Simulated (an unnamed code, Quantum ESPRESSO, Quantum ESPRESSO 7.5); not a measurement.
## Pb: work function by face

Which face of Pb holds its electrons most tightly, and does packing explain the order?

Method: plane-wave DFT, PBE, GBRV ultrasoft pseudopotentials (geometry and cross-check by the unnamed code with PAW datasets; geometry under PBE), in Quantum ESPRESSO 7.5.

The experiments to compare with:

For Pb (polycrystalline sample, no single face), “Anisotropic work function of elemental crystals” (2019, arxiv:1902.07811) quotes earlier work: work function, loosely compared (polycrystalline sample, no single face) 4.25 eV.

## Step 1: The starting structure

The cell holds 5 atoms: 5 Pb. Cell: a = 3.500 Å, b = 3.500 Å, c = 27.432 Å, α = 90.0°, β = 90.0°, γ = 60.0°. It derives from Pb. Vacuum lies along c.

## Step 2: Geometry from the unnamed code of (111)

The geometry comes first, from a plane-wave PAW code, so that the later runs on this slab share one structure.

The input, input.yaml:

```yaml
crystal:
  lattice:
    - [3.5001785669, 0.0, 0.0]
    - [1.7500892834, 3.0312435567, 0.0]
    - [0.0, 0.0, 27.43153533]
  atoms:
    - { symbol: Pb, position: [0.6666666667, 0.6666666667, 0.2916351529] }
    - { symbol: Pb, position: [0.0, 0.0, 0.3958175764] }
    - { symbol: Pb, position: [0.3333333333, 0.3333333333, 0.5] }
    - { symbol: Pb, position: [0.6666666667, 0.6666666667, 0.6041824236] }
    - { symbol: Pb, position: [0.0, 0.0, 0.7083648471] }
kpoints:
  mp_grid: { grid: [12, 12, 1] }
hamiltonian:
  xc: pbe
scf:
  occupations: { method: fermi_dirac, width: 0.1 }
  convergence: { dr2_threshold: 1.0e-08 }
efield:
  axis: 3
  dipole_correction: true
  ramp_position: 0.97
  ramp_width: 0.04
relax:
  f_tol: 0.01
  constraints: [{ sites: [2] }]
output:
  write_potential: true
  write_density: true
  volumetric_format: npy
```

On the command line:

```console
$ dft run input.yaml --threads 4 --pin off --max-ram 8192MiB --backend cpu --events-out ev --progress --plain --runs-dir out
```

Numbers of over 12 decimals in the logs are rounded to 6 here.

Log:

```text
Engine: dft, aarch64-unknown-linux-gnu
Pseudopotentials: kind: paw
Pseudopotential: Pb, paw, valence charge 14, recommended cutoff 420 eV (normal), Pb.paw
Functional definition: PBE
  parameter kappa = 0.804
  parameter beta = 0.066725
  exchange = pbe_x(kappa = kappa, mu = beta*pi^2/3)
  correlation = pbe_c(beta = beta)
Crystal: 5 atoms, lattice volume = 291.046 Å³
Basis set: ecut = 420 eV, 5689 PW (Γ), exchange–correlation on 48×48×384 points (8 copies of the dense FFT grid, shifted against one another)
Bands: 42, of which v1, the nominal top of the filled ones, is band 35 counted from 1 (34 counted from 0)
Symmetry: 6 space group operations
k-points: 19 of 144 (time reversal used)
Non-local potential: Pb, projectors of the file, l = 0: 2, l = 1: 2, l = 2: 2, l = 3: 2
PAW form: soft (Blöchl's): semilocal exchange-correlation on the pseudo side does not see the compensation charge
PAW one-centre angular grid: Pb, 590 points (default); XC on 64 Gauss nodes
Initial density: superposition of atomic densities (neutral atoms: chi_scale 0, normalization atom), corrected by the library's trained network
Initial wavefunctions: pseudopotential atomic-orbital guess
Functional: x = pbe(κ = 0.804, μ = 0.219515), c = pbe(β = 0.066725)
SCF iter   1: F=—  HF=-59531.679810 eV  |F-HF|=—  |Δ(HF+E_count)|=         —  Δρ=9.83e-4  dr2=6.94e-2  ethr=1.77e-3  p=0.001 e·Å  D=5.14e-4 V/Å  ΔV_dip=-0.01 eV  dr2_dipole=2.74e-4  V_vac-E_F(+/−)=3.65/3.66 eV  ⟨swp⟩=8.5  Hψ=3516  notcnv=0
efield: sawtooth ramp at fractional position 0.9700 (set: `efield.ramp_position`, or a place that a band, a saddle search or an elastic batch's reference lends), width 0.0400; the density the first Hamiltonian is built on has a dipole p = 0.001 e·Å; the dipole correction subtracts the counter field D = 5.14e-4 V/Å, which shifts the + side's vacuum level by -0.01 eV against the − side's; the planar-averaged density in the ramp window peaks in size at 3.2e-5 e/Å³
preconditioner: auto → LDOS  [metal: Δε(μ)=0.051 eV  Ē_g=15.809 eV  σ=0.100 eV  W_gap=0.13  n_scr=48 (ndim 8)  ℏωp=18.2 eV  f_vac=0.440  D(μ)=3.30/eV (n_scr^D=12)  β→1.0]
SCF iter   2: F=—  HF=-59531.678823 eV  |F-HF|=—  |Δ(HF+E_count)|=   9.87e-4  Δρ=4.33e-4  dr2=1.13e-3  ethr=9.91e-5  p=0.000 e·Å  D=1.38e-4 V/Å  ΔV_dip=-0.00 eV  dr2_dipole=3.92e-6  V_vac-E_F(+/−)=3.67/3.68 eV  ⟨swp⟩=2.1  Hψ=1076  notcnv=0  defer=5
SCF iter   3: F=—  HF=-59531.678854 eV  |F-HF|=—  |Δ(HF+E_count)|=   3.17e-5  Δρ=3.49e-4  dr2=1.17e-3  ethr=1.61e-6  p=0.000 e·Å  D=5.21e-5 V/Å  ΔV_dip=-0.00 eV  dr2_dipole=7.94e-7  V_vac-E_F(+/−)=3.69/3.69 eV  ⟨swp⟩=2.3  Hψ=1482  notcnv=0  defer=5
SCF iter   4: F=—  HF=-59531.678700 eV  |F-HF|=—  |Δ(HF+E_count)|=   1.55e-4  Δρ=5.92e-5  dr2=1.51e-5  ethr=1.61e-6  p=0.000 e·Å  D=2.50e-5 V/Å  ΔV_dip=-0.00 eV  dr2_dipole=1.24e-8  V_vac-E_F(+/−)=3.69/3.69 eV  ⟨swp⟩=2.5  Hψ=1363  notcnv=0  defer=5
SCF iter   5: F=—  HF=-59531.678674 eV  |F-HF|=—  |Δ(HF+E_count)|=   2.60e-5  Δρ=2.02e-5  dr2=1.47e-6  ethr=2.15e-8  p=0.000 e·Å  D=1.29e-5 V/Å  ΔV_dip=-0.00 eV  dr2_dipole=1.70e-9  V_vac-E_F(+/−)=3.69/3.69 eV  ⟨swp⟩=2.1  Hψ=1469  notcnv=0  defer=5
SCF iter   6: F=—  HF=-59531.678793 eV  |F-HF|=—  |Δ(HF+E_count)|=   1.19e-4  Δρ=2.99e-6  dr2=7.25e-8  ethr=2.10e-9  p=0.000 e·Å  D=7.48e-6 V/Å  ΔV_dip=-0.00 eV  dr2_dipole=5.77e-10  V_vac-E_F(+/−)=3.69/3.69 eV  ⟨swp⟩=2.0  Hψ=1472  notcnv=0  defer=5
SCF iter   7: F=-59531.678793 eV  HF=-59531.678793 eV  |F-HF|=5.82e-10  |Δ(HF+E_count)|=   2.14e-8  Δρ=1.35e-6  dr2=6.57e-9  ethr=1.43e-11  p=0.000 e·Å  D=3.57e-6 V/Å  ΔV_dip=-0.00 eV  dr2_dipole=6.01e-11  V_vac-E_F(+/−)=3.69/3.69 eV  ⟨swp⟩=10.1  Hψ=5915  notcnv=0
SCF 1 converged in 7 iterations: F = -59531.678793 eV  dr2 = 6.57e-9
  greatest PAW one-centre occupation: 0.979 electrons in one spin orbital (limit 2), on the Pb atom at site 0 (counted from 0), in its partial waves of l = 2
relax step   1: F+E_penalty+E_count = -59531.67879291 eV  Δ(F+E_penalty+E_count) = +0.000e0 eV  max|allowed force component| = 2.186e-1 eV/Å  Δτ_max = 0.0000 Å  (7 SCF iters, accepted)
Initial density: handed on by an earlier stage of this run
Initial wavefunctions: those handed on with the density
iter 1 solved again at ethr=6.84e-5 eV; its pass at ethr=3.10e-3 eV (dr2=4.79e-2 eV) is discarded
SCF iter   1: F=—  HF=-59531.708723 eV  |F-HF|=—  |Δ(HF+E_count)|=         —  Δρ=1.55e-3  dr2=4.76e-2  ethr=6.84e-5  p=0.000 e·Å  D=3.53e-6 V/Å  ΔV_dip=-0.00 eV  dr2_dipole=5.80e-11  V_vac-E_F(+/−)=3.70/3.70 eV  ⟨swp⟩=1.1  Hψ=3254  notcnv=0  defer=5
efield: sawtooth ramp at fractional position 0.9700 (set: `efield.ramp_position`, or a place that a band, a saddle search or an elastic batch's reference lends), width 0.0400; the density the first Hamiltonian is built on has a dipole p = 0.000 e·Å; the dipole correction subtracts the counter field D = 3.53e-6 V/Å, which shifts the + side's vacuum level by -0.00 eV against the − side's; the planar-averaged density in the ramp window peaks in size at 8.3e-7 e/Å³
preconditioner: auto → LDOS  [metal: Δε(μ)=0.018 eV  Ē_g=15.772 eV  σ=0.100 eV  W_gap=0.04  n_scr=48 (ndim 8)  ℏωp=18.2 eV  f_vac=0.433  D(μ)=3.25/eV (n_scr^D=12)  β→1.0]
SCF iter   2: F=—  HF=-59531.706258 eV  |F-HF|=—  |Δ(HF+E_count)|=   2.46e-3  Δρ=4.93e-4  dr2=7.25e-3  ethr=6.79e-5  p=-0.000 e·Å  D=-2.54e-6 V/Å  ΔV_dip=0.00 eV  dr2_dipole=3.83e-8  V_vac-E_F(+/−)=3.73/3.73 eV  ⟨swp⟩=1.3  Hψ=800  notcnv=0  defer=5
SCF iter   3: F=—  HF=-59531.706315 eV  |F-HF|=—  |Δ(HF+E_count)|=   5.65e-5  Δρ=5.04e-4  dr2=1.39e-3  ethr=1.04e-5  p=0.000 e·Å  D=4.22e-8 V/Å  ΔV_dip=-0.00 eV  dr2_dipole=6.08e-10  V_vac-E_F(+/−)=3.74/3.74 eV  ⟨swp⟩=2.8  Hψ=1577  notcnv=0  defer=5
SCF iter   4: F=—  HF=-59531.705972 eV  |F-HF|=—  |Δ(HF+E_count)|=   3.43e-4  Δρ=7.84e-5  dr2=4.34e-5  ethr=1.99e-6  p=0.000 e·Å  D=2.53e-8 V/Å  ΔV_dip=-0.00 eV  dr2_dipole=7.28e-10  V_vac-E_F(+/−)=3.74/3.74 eV  ⟨swp⟩=2.0  Hψ=1462  notcnv=0  defer=5
SCF iter   5: F=—  HF=-59531.705942 eV  |F-HF|=—  |Δ(HF+E_count)|=   3.01e-5  Δρ=1.72e-5  dr2=1.85e-6  ethr=6.20e-8  p=0.000 e·Å  D=4.72e-7 V/Å  ΔV_dip=-0.00 eV  dr2_dipole=2.11e-11  V_vac-E_F(+/−)=3.74/3.74 eV  ⟨swp⟩=2.2  Hψ=1365  notcnv=0  defer=5
SCF iter   6: F=—  HF=-59531.706062 eV  |F-HF|=—  |Δ(HF+E_count)|=   1.20e-4  Δρ=5.03e-6  dr2=2.26e-7  ethr=2.64e-9  p=0.000 e·Å  D=5.99e-7 V/Å  ΔV_dip=-0.00 eV  dr2_dipole=1.13e-12  V_vac-E_F(+/−)=3.74/3.74 eV  ⟨swp⟩=3.0  Hψ=1519  notcnv=0  defer=6
SCF iter   7: F=—  HF=-59531.706062 eV  |F-HF|=—  |Δ(HF+E_count)|=   2.47e-9  Δρ=1.14e-6  dr2=1.59e-8  ethr=3.23e-10  p=0.000 e·Å  D=6.36e-7 V/Å  ΔV_dip=-0.00 eV  dr2_dipole=9.35e-14  V_vac-E_F(+/−)=3.74/3.74 eV  ⟨swp⟩=3.0  Hψ=1600  notcnv=0  defer=6
SCF iter   8: F=-59531.706062 eV  HF=-59531.706062 eV  |F-HF|=3.00e-9  |Δ(HF+E_count)|=   1.62e-9  Δρ=7.07e-7  dr2=3.89e-9  ethr=1.43e-11  p=0.000 e·Å  D=6.61e-7 V/Å  ΔV_dip=-0.00 eV  dr2_dipole=8.64e-13  V_vac-E_F(+/−)=3.74/3.74 eV  ⟨swp⟩=9.1  Hψ=5283  notcnv=0
SCF 2 converged in 8 iterations: F = -59531.706062 eV  dr2 = 3.89e-9
relax step   2: F+E_penalty+E_count = -59531.70606229 eV  Δ(F+E_penalty+E_count) = -2.727e-2 eV  max|allowed force component| = 2.844e-2 eV/Å  Δτ_max = 0.1270 Å  (8 SCF iters, accepted)
SCF iter   1: F=—  HF=-59531.706867 eV  |F-HF|=—  |Δ(HF+E_count)|=         —  Δρ=3.15e-4  dr2=1.58e-3  ethr=2.80e-5  p=0.000 e·Å  D=6.24e-7 V/Å  ΔV_dip=-0.00 eV  dr2_dipole=1.34e-13  V_vac-E_F(+/−)=3.75/3.75 eV  ⟨swp⟩=4.3  Hψ=1985  notcnv=0  defer=5
efield: sawtooth ramp at fractional position 0.9700 (set: `efield.ramp_position`, or a place that a band, a saddle search or an elastic batch's reference lends), width 0.0400; the density the first Hamiltonian is built on has a dipole p = 0.000 e·Å; the dipole correction subtracts the counter field D = 6.24e-7 V/Å, which shifts the + side's vacuum level by -0.00 eV against the − side's; the planar-averaged density in the ramp window peaks in size at 9.7e-7 e/Å³
preconditioner: auto → LDOS  [metal: Δε(μ)=0.029 eV  Ē_g=15.777 eV  σ=0.100 eV  W_gap=0.07  n_scr=48 (ndim 8)  ℏωp=18.2 eV  f_vac=0.431  D(μ)=3.20/eV (n_scr^D=12)  β→1.0]
SCF iter   2: F=—  HF=-59531.706786 eV  |F-HF|=—  |Δ(HF+E_count)|=   8.12e-5  Δρ=9.63e-5  dr2=2.39e-4  ethr=2.26e-6  p=-0.000 e·Å  D=-1.79e-7 V/Å  ΔV_dip=0.00 eV  dr2_dipole=1.61e-9  V_vac-E_F(+/−)=3.75/3.75 eV  ⟨swp⟩=1.3  Hψ=959  notcnv=0  defer=5
SCF iter   3: F=—  HF=-59531.706794 eV  |F-HF|=—  |Δ(HF+E_count)|=   8.23e-6  Δρ=9.54e-5  dr2=5.08e-5  ethr=3.41e-7  p=0.000 e·Å  D=4.09e-7 V/Å  ΔV_dip=-0.00 eV  dr2_dipole=1.77e-11  V_vac-E_F(+/−)=3.75/3.75 eV  ⟨swp⟩=2.4  Hψ=1429  notcnv=0  defer=5
SCF iter   4: F=—  HF=-59531.706761 eV  |F-HF|=—  |Δ(HF+E_count)|=   3.39e-5  Δρ=1.46e-5  dr2=1.97e-6  ethr=7.26e-8  p=0.000 e·Å  D=4.36e-7 V/Å  ΔV_dip=-0.00 eV  dr2_dipole=2.84e-11  V_vac-E_F(+/−)=3.75/3.75 eV  ⟨swp⟩=2.1  Hψ=1434  notcnv=0  defer=5
SCF iter   5: F=—  HF=-59531.706869 eV  |F-HF|=—  |Δ(HF+E_count)|=   1.09e-4  Δρ=3.34e-6  dr2=7.60e-8  ethr=2.81e-9  p=0.000 e·Å  D=5.49e-7 V/Å  ΔV_dip=-0.00 eV  dr2_dipole=2.99e-13  V_vac-E_F(+/−)=3.75/3.75 eV  ⟨swp⟩=2.5  Hψ=1421  notcnv=0  defer=5
SCF iter   6: F=-59531.706869 eV  HF=-59531.706869 eV  |F-HF|=8.22e-10  |Δ(HF+E_count)|=   1.30e-8  Δρ=9.62e-7  dr2=6.86e-9  ethr=1.43e-11  p=0.000 e·Å  D=6.00e-7 V/Å  ΔV_dip=-0.00 eV  dr2_dipole=7.54e-14  V_vac-E_F(+/−)=3.75/3.75 eV  ⟨swp⟩=9.3  Hψ=5683  notcnv=0
SCF 3 converged in 6 iterations: F = -59531.706869 eV  dr2 = 6.86e-9
relax step   3: F+E_penalty+E_count = -59531.70686915 eV  Δ(F+E_penalty+E_count) = -8.069e-4 eV  max|allowed force component| = 3.627e-3 eV/Å  Δτ_max = 0.0236 Å  (6 SCF iters, accepted)
NSCF: frozen V_eff on 19 k-points
the band table was solved once a step of the walk had ended and its energy, with any forces and stress, was formed, with the checks that follow a solve (3813 applications of the Hamiltonian). They found nothing against the state; the energy, forces and stress were not computed again (output.eigenvalues in the input reference)
WARN: The output density's exchange-correlation potential varies sharply where the density is thin. Do not read a vacuum level from v_tot or v_xc, or from such a field of the output density. On a cell that repeats whose density bears no net charge and no dipole along the vacuum's axis use v_es (v_loc + v_h of the components); under efield.dipole_correction with no amplitude use v_es + v_field, which holds any externa [...]
SCF converged after 6 iterations
Free energy (F): -59531.706869 eV
Harris-Foulkes:  -59531.706869 eV  (|F-HF|=8.22e-10)
Internal energy: -59531.601859 eV  (E = F + TS)
E sigma→0 (E₀):  -59531.654364 eV
Entropy (-TS):   -0.105010 eV (-21.002 meV/atom)
Fermi energy:    3.953760 eV
Dipole field:    D = 0.000001 V/Å  (p = 0.000001 e·Å, saw-weighted, corrected)
Work function:   Φ+ = 3.7541 eV   Φ− = 3.7541 eV
Levels:          The Fermi level and band energies are counted from a zero that moves with the ramp; work functions are not
--- Per-component energies (eV) ---
  E_band       = -674.911960
  E_kinetic    = 1442.206432
  E_local      = -47809.280387  (includes V_loc(G=0)·N_el)
  E_nonlocal   = 1747.559988
  E_hartree    = 23139.033012
  E_xc         = -1102.480493
  E_vxc        = -660.473878  (∫ρ·V_xc dr)
  E_paw        = -52027.355205  (= ΣΔE_a)
  E_vpaw       = -1673.001917  (= ΣTr[D̂ρ^β])
  E_aug_tail   = 0.000240  (compensation charges beyond the density's cutoff)
  E_efield     = 0.000000  (sawtooth field / dipole correction)
  E_vefield    = -0.000017  (∫n·V_field dr)
  E_ewald      = 15078.714552
  E_smearing   = -0.105010  (= −TS)
  E_closure    = 0.000000  (closes the sum)
  Σ components = -59531.706869   (vs F -59531.706869, Δ=0.00e0)
--- Forces (eV/Å), atoms counted from 1 ---
  atom   1  Pb     0.00000000     0.00000000    -0.00145966
  atom   2  Pb     0.00000000    -0.00000000    -0.00362708
  atom   3  Pb     0.00000000    -0.00000000     0.00000041
  atom   4  Pb     0.00000000     0.00000000     0.00362662
  atom   5  Pb    -0.00000000    -0.00000000     0.00145967
  max |Σ_I F_I| component: 4.57e-8 eV/Å
--- Band table (eV; the first three rows and the last of 19) ---
  k-point 0: bands = [... 31 lower, 1.6536, 3.6094, 5.6959, 7.1026, 7.4916, 8.6519, 8.7987, 9.7678, ... 3 higher]
  k-point 1: bands = [... 31 lower, 1.7724, 3.7031, 5.7647, 7.1897, 7.5877, 8.4193, 8.6675, 8.6932, ... 3 higher]
  k-point 2: bands = [... 31 lower, 2.1134, 3.9342, 5.7306, 6.2627, 6.7136, 6.9749, 7.5628, 7.9134, ... 3 higher]
  k-point 18: bands = [... 31 lower, 1.7233, 1.7233, 1.9404, 2.3990, 2.3990, 3.1246, 3.2558, 3.2558, ... 3 higher]
--- Relaxed structure (3 steps of the walk, 3 accepted, 0 SCFs on fresh bases) ---
  F+E_penalty+E_count = -59531.70686915 eV   max|allowed force component| = 3.627e-3 eV/Å
  atoms:
    - { symbol: Pb, position: [0.666667, 0.666667, 0.287004] }
    - { symbol: Pb, position: [-2.7579300812053568e-18, 0, 0.390328] }
    - { symbol: Pb, position: [0.333333, 0.333333, 0.500000] }
    - { symbol: Pb, position: [0.666667, 0.666667, 0.609672] }
    - { symbol: Pb, position: [2.3262647965690338e-18, 0, 0.712996] }
```

Wall time 25 s (4 threads of Arm Neoverse N1, shared host); peak memory 0.66 GiB.

Relaxation path:

```csv
step,energy less that of the first step (eV),largest force component (eV/Å)
1,0.0000,0.2186
2,-0.0273,0.0284
3,-0.0281,0.0036
```

Forces are held to the 6 operations that the run works with; a distortion that breaks them can't arise in this run.

The atoms that moved most (Å):

| atom | dx | dy | dz | length |
| --- | --- | --- | --- | --- |
| Pb4 | 0.000 | 0.000 | 0.151 | 0.151 |
| Pb2 | 0.000 | 0.000 | -0.151 | 0.151 |
| Pb5 | 0.000 | 0.000 | 0.127 | 0.127 |
| Pb1 | 0.000 | 0.000 | -0.127 | 0.127 |

Final coordinates:

```xyz
5
Lattice="3.5002 0.0000 0.0000 1.7501 3.0312 0.0000 0.0000 0.0000 27.4315" Properties=species:S:1:pos:R:3
Pb    3.5002    2.0208    7.8730
Pb    0.0000    0.0000   10.7073
Pb    1.7501    1.0104   13.7158
Pb    3.5002    2.0208   16.7243
Pb    0.0000    0.0000   19.5586
```

The relaxation lowers the energy by 6 meV an atom. Held were the atoms numbered 3; the forces quoted are those on the free ones.

Read from the output:

```
free energy                     : -59531.7069 eV
energy at zero smearing         : -59531.6544 eV
smearing term TS                : 0.1050 eV
Fermi energy                    : 3.954 eV
symmetry operations             : 6
work function of the upper face : 3.754 eV
work function of the lower face : 3.754 eV
dipole along the normal         : 1.46e-6 e·Å
```

(Part 1 of 6 ends here.)

[Logs are printed without paths, hosts, clocks, repeated set-up lines and the standing remarks that a program may print on its own settings, such as how far it seeks lower states.]

[Hosts, paths, dates, database ids (printed as entryN), source tags and the programs' standing remarks are cut or masked in the printed files.]

[Maps of the electrostatic potential energy from the unnamed code leave out the sawtooth potential of an applied field or a dipole correction, so their vacuum need not be flat; planar profiles and work functions include it.]
